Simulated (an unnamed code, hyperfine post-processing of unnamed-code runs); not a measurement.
# Li2CoP2O7: working out a paramagnetic 7Li shift

A spin-polarised calculation (DFT, PBEsol+U, plane-wave PAW, default files (PAW set soft_2), collinear spin, scalar-relativistic; the unnamed code) with all Co moments parallel (S = 1.5 each) puts a spin density ρ↑ − ρ↓ of 0.001654 e/Å³, counted along the moments, at one Li nucleus (2 Co through links of 82° (1), 104° (1) and 125° (1)). Take g = 2, spin-only moments and Θ = 0 K (a pure Curie law); γ/2π of 7Li is 16.5483 MHz/T.

**Task.** Find the contact field, the hyperfine constant and the contact shift at 330 K and 270 K, supposing that the crystal is a paramagnet with these local moments at both.

1. A spin density ρ_s carries a moment density μB ρ_s, and the contact field is B_c = (2μ₀/3) μB ρ_s. For 1 e/Å³ that is 7.769 T, so B_c = 0.01285 T.

2. With H = A S·I summed over the ions, A = γB_c/(2πS) = 16.5483 × 0.01285 / 1.5 = 0.142 MHz.

3. In a field B0 the paramagnet reaches only a fraction of saturation, M/M_sat = g μB (S + 1) B0 / [3 k_B (T − Θ)]. At 330 K this is 3.3925e-03 per tesla, or 3.97 % at 11.7 T.

4. The shift is that fraction of B_c over B0, so B0 drops out: δ = 0.01285 × 3.3925e-03 × 10⁶ = 44 ppm at 330 K.

5. At 270 K it scales by (330 − Θ)/(270 − Θ) = 1.222, to 53 ppm.

6. The sign says that the spin at the nucleus is parallel to the Co moments, as where half-filled orbitals delocalise onto the site. Over this level and the 2 others of the session's ladder with the same moment and an open gap (any hybrids aside), the field runs from 0.00384 to 0.0128 T. Spin flips in this cell gave a rough Θ of -36 K, not relied on, which would scale the first shift by 0.90. Orbital and pseudocontact parts are not included.

The run (unnamed code, SCF and fields at the nuclei, PBEsol+U, spin-polarised, Li2CoP2O7, 24 atoms, k-mesh 3×3×5, cutoff 420 eV) took 40 s on 4 threads of AMD EPYC 7R43 (Zen 3), shared host.

[Hosts, paths, dates, database ids (printed as entryN), source tags and the programs' standing remarks are cut or masked in the printed files.]
